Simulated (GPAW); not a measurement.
# Near-edge structure at the La L₃ edge of La (Im-3m), part 2 of 2

What does one-electron theory with a core hole give for the La L₃ edge of La (Im-3m)?

GPAW 26.7.0; X-ray absorption from dipole matrix elements to empty bands, plane-wave PAW LDA.

So far. Step 2 (Ground state of the crystal): The mesh shows no gap, so the system is treated as a metal and the core electron is put at the Fermi level (neutral cell). Step 3 (Spectrum without a core hole, La atom 1): Main maxima below 30 eV (height): 3.8 eV (1.77) and 22.0 eV (0.79). At an L edge the dipole rule selects empty d (and weakly s) states on the absorber, and the strong line at the onset measures the empty part of its d band.

This is not the structure that La takes at ambient pressure and room temperature (hexagonal, No. 194); it is a model or a phase of other conditions.

**5. Spectrum with XCH, La atom 1**

The holes are 6.0 Å apart. In GPAW the data set carries the hole's charge, so charge=0 means a charged cell and charge=-1 a neutral one. The excited electron is kept in the cell, where it fills the lowest empty states and screens the hole. After the field has converged, empty bands are computed with the density fixed and the dipole matrix elements are summed.

xas.py

```python
import numpy as np
from ase import Atoms
from ase.parallel import parprint, paropen
from gpaw import GPAW, PW, FermiDirac, Mixer, MixerDif, setup_paths
from gpaw.test import gen
setup_paths.insert(0, '.')
gen('La', name='fch2p', xcname='LDA', corehole=(2, 1, 1), write_xml=True)
from gpaw.mpi import world
world.barrier()

atoms = Atoms('La4',
    cell=[[4.24766214, 0, 4.24766214],
     [0, -4.24766214, -4.24766214],
     [0, 4.24766214, -4.24766214]],
    scaled_positions=[[0, 0, 0],
     [0.5, 0.75, 0.25],
     [0.5, 0.25, 0.75],
     [0, 0.5, 0.5]],
    pbc=True)
atoms.calc = calc = GPAW(legacy_gpaw=True, mode=PW(430, force_complex_dtype=True), xc='LDA', setups={0: 'fch2p'},
    kpts={'size': (6, 6, 6), 'gamma': True}, occupations=FermiDirac(0.1),
    charge=-1, mixer=Mixer(0.1, 5, 50), maxiter=150,
    convergence={'density': 0.0001, 'eigenstates': 1e-6}, txt='scf.txt')
energy = atoms.get_potential_energy() + calc.get_reference_energy()
ef = calc.get_fermi_level()
out = dict(energy=energy, fermi=ef, forces=atoms.get_forces().tolist())
parprint(f'all-electron energy {energy:.4f} eV, Fermi level {ef:.4f} eV')
ev = np.array([[calc.get_eigenvalues(k, s) for k in range(len(calc.get_ibz_k_points()))] for s in range(calc.get_number_of_spins())])
out['homo'], out['lumo'], out['counts'] = ev[ev < ef].max(), ev[ev > ef].min(), sorted(set((ev < ef).sum((0, 2)).tolist()))
out['filled'] = (ev[:, 0] < ef).sum(1).tolist()

from ase.units import Ha
from gpaw.xas import dipole_matrix_elements
nb = int(calc.get_number_of_electrons() / 2) + 114
top, nb = nb, nb + 8 + nb // 12
nscf = calc.fixed_density(kpts={'size': (6, 6, 6), 'gamma': True}, nbands=nb,
    convergence={'bands': top, 'eigenstates': 5e-3}, maxiter=60, txt='nscf.txt')
cell = atoms.cell.array
ops = [cell.T @ U.T @ np.linalg.inv(cell.T) for U in nscf.wfs.kd.symmetry.op_scc]
E = np.arange(-6, 34, 0.1)
fwhm = np.interp(E, [4, 25], [3.41, 3.5])
Y, X, zero, highest = 0, 0, 1e9, 1e9
for spin in range(nscf.get_number_of_spins()):
    wfs = nscf.wfs
    mine = wfs.bd.get_slice()  # this rank's bands
    A = dipole_matrix_elements(wfs.setups[0])
    eps = np.zeros((wfs.kd.nibzkpts, nb))
    d = np.zeros((3, A.shape[1], wfs.kd.nibzkpts, nb), complex)
    for kpt in wfs.kpt_u:
        if kpt.s == spin and 0 in kpt.P_ani:
            eps[kpt.k, mine] = kpt.eps_n * Ha
            d[:, :, kpt.k, mine] = (kpt.weight * wfs.nspins / 2) ** 0.5 * np.inner(A, kpt.P_ani[0])
    world.sum(eps)
    world.sum(d)
    T = np.einsum('amkn,bmkn->abkn', d, d.conj()).real
    T = sum(np.einsum('ai,ijkn,bj->abkn', R, T, R) for R in ops) / len(ops)
    empty = eps > ef
    zero, highest = min(zero, eps[empty].min()), min(highest, eps[:, top - 1].min())
    lines = [(eps, T, empty)] if spin == 0 else lines + [(eps, T, empty)]
for eps, T, empty in lines:
    f = np.einsum('aakn->akn', T).reshape(3, -1)
    x = eps.ravel() - zero
    w = np.interp(x, E, fwhm) / 2.35482
    g = np.exp(-0.5 * ((E[:, None] - x) / w) ** 2) / (w * (2 * np.pi) ** 0.5)
    Y = Y + (f * empty.ravel()) @ g.T
    X = X + (f * ~empty.ravel()) @ g.T
out.update(E=E.round(2).tolist(), xas=Y.tolist(), xes=X.tolist(), zero=zero, valid=highest - zero, nk=len(eps), nb=nb)
for i in range(0, len(E), 10):
    parprint(f'{E[i]:7.2f}', *(f'{v:10.3e}' for v in Y[:, i]))
import json
with paropen('out.json', 'w') as f:
    json.dump(out, f)
```

Launch:

```console
$ OMP_NUM_THREADS=1 mpirun -n 4 gpaw python xas.py
```

Numbers of over 12 decimals in the logs are rounded to 6 here.

The program printed:

```text
Input parameters:
  charge: -1
  convergence: {density: 0.0001,
                eigenstates: 1e-06}
  kpts: {gamma: True,
         size: (6, 6, 6)}
  maxiter: 150
  mixer: {backend: pulay,
          beta: 0.1,
          method: separate,
          nmaxold: 5,
          weight: 50}
  mode: {ecut: 430.0,
         force_complex_dtype: True,
         name: pw}
  occupations: {fixmagmom: False,
                name: fermi-dirac,
                width: 0.1}
  setups: {0: fch2p}

Initialize ...

[... PAW data sets ...]

Reference energy: -918037.886753  # eV

Spin-paired calculation

[... convergence settings ...]
Symmetries present (total): 48
  [... symmetry matrices ...]

216 k-points: 6 x 6 x 6 Monkhorst-Pack grid + [1/12,1/12,1/12]
16 k-points in the irreducible part of the Brillouin zone
       k-points in crystal coordinates                weights
   0:     0.00000000    0.00000000    0.00000000          1/216
   1:     0.16666667    0.00000000   -0.16666667          8/216
   2:     0.16666667    0.00000000    0.00000000          6/216
   3:     0.33333333   -0.16666667   -0.16666667         12/216
   4:     0.33333333    0.00000000   -0.33333333          8/216
   5:     0.33333333    0.00000000   -0.16666667         24/216
   6:     0.33333333    0.00000000    0.00000000          6/216
   7:     0.33333333    0.33333333    0.33333333         12/216
   8:     0.50000000    0.33333333   -0.33333333         12/216
   9:     0.50000000    0.33333333   -0.16666667         24/216
          ...
  15:     0.50000000    0.50000000    0.50000000          3/216

Wave functions: Plane wave expansion
  Cutoff energy: 430.000 eV
  Number of coefficients (min, max): 3090, 3138
  Pulay-stress correction: 0.000000 eV/Ang^3 (de/decut=0.000000)
  Using FFTW library
  Wavefunction extrapolation:
    Improved wavefunction reuse through dual PAW basis

Occupation numbers: Fermi-Dirac:
  width: 0.1000  # eV

Eigensolver
   Davidson(niter=2)

Densities:
  Coarse grid: 30*30*30 grid
  Fine grid: 60*60*60 grid
  Total Charge: 0.000000

Density mixing:
  Method: separate
  Backend: pulay
  Linear mixing parameter: 0.1
  old densities: 5
  Width of damping distribution: 1.1
  Damping of long wavelength oscillations: 50

[... Hamiltonian set-up ...]
Number of atoms: 4
Number of atomic orbitals: 70
Number of bands in calculation: 31
Number of valence electrons: 45
Bands to converge: occupied

... initialized

Initializing position-dependent things.

Density initialized from atomic densities
Creating initial wave functions:
  31 bands from LCAO basis set

        La
               La

            La
        La

Atomic positions and initial magnetic moments

Positions:
   0 La     0.000000    0.000000    0.000000    ( 0.0000,  0.0000,  0.0000)
   1 La     2.123831   -2.123831   -2.123831    ( 0.0000,  0.0000,  0.0000)
   2 La     2.123831    2.123831   -2.123831    ( 0.0000,  0.0000,  0.0000)
   3 La     0.000000    0.000000   -4.247662    ( 0.0000,  0.0000,  0.0000)

Unit cell:
           periodic     x           y           z      points  spacing
  1. axis:    yes    4.247662    0.000000    4.247662    30     0.1416
  2. axis:    yes    0.000000   -4.247662   -4.247662    30     0.1635
  3. axis:    yes    0.000000    4.247662   -4.247662    30     0.1635

  Lengths:   6.007101   6.007101   6.007101
  Angles:   90.000000 120.000000 120.000000

Effective grid spacing dv^(1/3) = 0.1784

iter:   1   -35.832522
iter:   2   -32.612017   +0.04  -0.81
iter:   3   -31.851492   -0.10  -1.07
iter:   4   -31.365357   -0.46  -1.27
iter:   5   -31.257804   -0.34  -1.46
iter:   6   -31.316741   -0.70  -2.20
iter:   7   -31.351576   -0.99  -2.16
iter:   8   -31.354599   -1.24  -2.22
iter:   9   -31.374762   -1.38  -2.40
iter:  10   -31.381305   -1.54  -2.21
iter:  11   -31.384170c  -1.68  -2.19
iter:  12   -31.392162c  -1.81  -2.17
iter:  13   -31.393167c  -1.95  -2.16
iter:  14   -31.401821c  -2.02  -2.13
iter:  15   -31.387253c  -2.28  -2.08
iter:  16   -31.411752   -2.09  -2.21
iter:  17   -31.373756   -1.98  -2.03
iter:  18   -31.370832   -1.77  -2.34
iter:  19   -31.373272c  -2.12  -2.76
iter:  20   -31.371150c  -2.59  -2.80
[...]
iter:  33   -31.371931c  -4.42  -3.82
iter:  34   -31.372018c  -4.72  -3.87
iter:  35   -31.372137c  -5.04  -3.97
iter:  36   -31.372085c  -5.22  -4.01c
iter:  37   -31.372113c  -5.38  -4.13c
iter:  38   -31.372087c  -5.45  -4.23c
iter:  39   -31.372093c  -5.63  -4.44c
iter:  40   -31.372119c  -5.82  -4.45c
iter:  41   -31.372160c  -5.80  -4.51c
iter:  42   -31.372159c  -6.07c -4.55c

Converged after 42 iterations.

Dipole moment: (0.000000, -0.000000, -0.000000) |e|*Ang

Energy contributions relative to reference atoms: (reference = -918037.886753)

Kinetic:        +21.793168
Potential:      -13.520626
External:        +0.000000
XC:             -37.764884
Entropy (-ST):   -0.289564
Local:           -1.735034
SIC:             +0.000000
--------------------------
Free energy:    -31.516941
Extrapolated:   -31.372159

Showing only first 2 kpts
 Kpt  Band  Eigenvalues  Occupancy
  0    20      9.24723    0.34400
  0    21      9.24723    0.34400
  0    22      9.44672    0.05496
  0    23      9.44672    0.05496

  1    20      9.03941    1.24810
  1    21      9.03941    1.24810
  1    22      9.49131    0.03554
[...]
Fermi level: 9.09008

No gap
No difference between direct/indirect transitions

Forces in eV/Ang:
  0 La    0.00000    0.00000    0.00000
  1 La   -0.00000    0.00000    0.00000
  2 La   -0.00000    0.00000    0.00000
  3 La    0.00000   -0.00000   -0.00000
Scalar-relativistic atomic LDA calculation for La (Lanthanum, Z=57)
Core hole in 2p state (2p occupation: 5.0)
900 radial gridpoints.
|------------------------------------------------|
|------------------------------------------------|
[... the atom generator's iteration count ...]

Energy contributions:
-------------------------
Kinetic:    +8748.843728
XC:          -189.860018
Potential: -16835.740279
-------------------------
Total:      -8276.756569

state      eigenvalue         ekin         rmax
-----------------------------------------------
1s^2.0 : -1430.090870  1825.605778        0.016
2s^2.0 :  -232.008666   390.335700        0.091
2p^5.0 :  -209.409631   363.783793        0.073
3s^2.0 :   -50.721134   118.184554        0.258
3p^6.0 :   -43.365988   109.424064        0.252
3d^10.0:   -32.759071   101.569137        0.205
4s^2.0 :   -10.742130    36.575866        0.598
4p^6.0 :    -8.291415    32.203369        0.622
4d^10.0:    -4.700273    25.923148        0.649
5s^2.0 :    -1.901609     8.690369        1.359
5p^6.0 :    -1.249815     6.677963        1.511
5d^1.0 :    -0.432767     3.325229        1.975
6s^2.0 :    -0.367734     1.529888        3.343
-----------------------------------------------
(units: Bohr and Hartree)

Generating PAW setup
Kinetic energy of the core from tauc = 9023.334183446228
Cutoffs:
rc(s)=2.300
rc(p)=2.000
rc(d)=1.900
rc(vbar)=1.710
rc(comp)=1.900
rc(nct)=2.300

Kinetic energy of the core states: 8685.010208
Charge: 1.0
Core electrons: 45.0
Valence electrons: 11.0
Pseudo-core charge: 0.181409
Shape function alpha=2.770
Pseudo-electron charge 12.637474
state    eigenvalue         norm
--------------------------------
5s(2) :    -1.901609     1.384701
6s(2) :    -0.367734     1.058792
5p(6) :    -1.249815     1.095522
*p    :    -0.249815
5d(1) :    -0.432767     0.995948
*d    :     0.567233
--------------------------------

Diagonalizing with gridspacing h=0.050

state   all-electron     PAW
-------------------------------
5s:      -1.901609    -1.902574
5p:      -1.249815    -1.250864
5d:      -0.432767    -0.433289
*f:                   -0.052522
-------------------------------
all-electron energy -918069.2589 eV, Fermi level 9.0901 eV
[...]
31.00  1.362e-06  1.362e-06  1.362e-06
  32.00  1.384e-06  1.384e-06  1.384e-06
  33.00  1.409e-06  1.409e-06  1.409e-06
```

The job ended after 38 s (4 MPI ranks of Intel Xeon 6975P-C (Granite Rapids), shared host; peak memory 0.34 GiB; 2.5 min of CPU time).

The La L₃ spectrum, La atom 1, excited-electron core hole (neutral cell) (energy from the lowest empty level; intensity scaled to a mean of 1 over the first 20 eV):

```tsv
E (eV)	intensity
-2.0	0.13
-1.4	0.26
-0.8	0.45
-0.2	0.69
0.4	0.96
1.0	1.25
1.6	1.55
2.2	1.82
2.8	2.01
3.4	2.07
4.0	1.95
4.6	1.70
5.2	1.40
5.8	1.13
6.4	0.93
7.0	0.81
7.6	0.75
8.2	0.73
8.8	0.74
9.4	0.75
10.0	0.76
10.6	0.77
11.2	0.77
11.8	0.77
12.4	0.76
13.0	0.76
13.6	0.75
14.2	0.73
14.8	0.72
15.4	0.70
16.0	0.70
16.6	0.70
17.2	0.71
17.8	0.71
18.4	0.71
19.0	0.71
19.6	0.72
20.2	0.73
20.8	0.74
21.4	0.75
22.0	0.76
22.6	0.76
23.2	0.76
23.8	0.74
24.4	0.71
25.0	0.68
25.6	0.64
26.2	0.61
26.8	0.60
27.4	0.60
28.0	0.61
28.6	0.63
29.2	0.65
29.8	0.66
30.4	0.67
```

Main maxima below 29 eV (height): 3.2 eV (2.07) and 22.6 eV (0.76). 

**6. What the core hole does**

Both curves are counted from their own zero, so only the shift of weight within the empty states shows.

```tsv
E (eV)	no hole	XCH
-2.0	0.13	0.13
-1.0	0.35	0.38
0.0	0.68	0.78
1.0	1.00	1.25
2.0	1.33	1.73
3.0	1.65	2.05
4.0	1.77	1.95
5.0	1.56	1.50
6.0	1.19	1.05
7.0	0.96	0.81
8.0	0.90	0.74
9.0	0.92	0.74
10.0	0.93	0.76
11.0	0.90	0.77
12.0	0.87	0.77
13.0	0.82	0.76
14.0	0.76	0.74
15.0	0.70	0.71
16.0	0.70	0.70
17.0	0.73	0.70
18.0	0.76	0.71
19.0	0.75	0.71
20.0	0.73	0.72
21.0	0.76	0.74
22.0	0.79	0.76
23.0	0.75	0.76
24.0	0.66	0.73
25.0	0.62	0.68
26.0	0.63	0.62
27.0	0.67	0.59
28.0	0.71	0.61
29.0	0.76	0.64
30.0	0.80	0.67
```

With each curve scaled to its own mean, the area from −2 to 6 eV with the hole is 10.3 against 9.0, and the centre of weight from −1 to 20 eV moves by -0.5 eV (first and strongest maxima below 20 eV: 3.8 eV (1.77) without the hole, 3.2 eV (2.07) with it); the shape changes all the same, by 15 % r.m.s.

**7. Results**

* absorber and edge: La L₃, atom 1 of the ground-state input (counted from 1)
* surroundings: 8 La at 3.68 Å and 6 La at 4.25 Å (cube and octahedron, as in bcc, site symmetry m-3m)
* highest intensity below 24 eV: 3.2 eV above the zero, height 2.07

**Reading.** The La L₃ edge of atom 1, with 8 La at 3.68 Å and 6 La at 4.25 Å (cube and octahedron, as in bcc, site symmetry m-3m), has its highest intensity of the first 24 eV at 3.2 eV above the zero, 2.1 times the mean level of the first 20 eV (Gaussian full width 3.41 eV up to 4 eV, rising linearly to 3.5 eV at 25 eV). With each curve scaled to its own mean, the area from −2 to 6 eV with the hole is 10.3 against 9.0, and the centre of weight from −1 to 20 eV moves by -0.5 eV (first and strongest maxima below 20 eV: 3.8 eV (1.77) without the hole, 3.2 eV (2.07) with it); the shape changes all the same, by 15 % r.m.s. Only the L₃ part is meant: spin–orbit coupling of the core level isn't computed and the L₂ copy isn't added. The script folds with a Gaussian, whereas the core hole's own line is a Lorentzian, so the onset is too steep and the first peak too high. The holes are only 6.0 Å apart, so the shape is probably not converged with cell size; no larger cell was run here. Lifetime broadening is put in by hand, and intensities beyond about 20 eV depend on it and on the partial waves; weight that the partial waves miss at high energy is lost. The structure is a computed Materials Project entry and may be a hypothetical form.

[Banner, clock and machine lines of the logs are left out without a mark of their own.]

[Logs are printed without paths, hosts, clocks, repeated set-up lines and the standing remarks that a program may print on its own settings, such as how far it seeks lower states.]

[Hosts, paths, dates, database ids (printed as entryN), source tags and the programs' standing remarks are cut or masked in the printed files.]

[Lists of maxima count a maximum above −3 eV only where it reaches 4 % of the highest in the window and stands out from its surroundings by 2 % of it (1.5 % where it reaches 55 %); shoulders and weaker maxima are passed over, and of the rest the first, up to two pre-edge ones and the few strongest are named.]
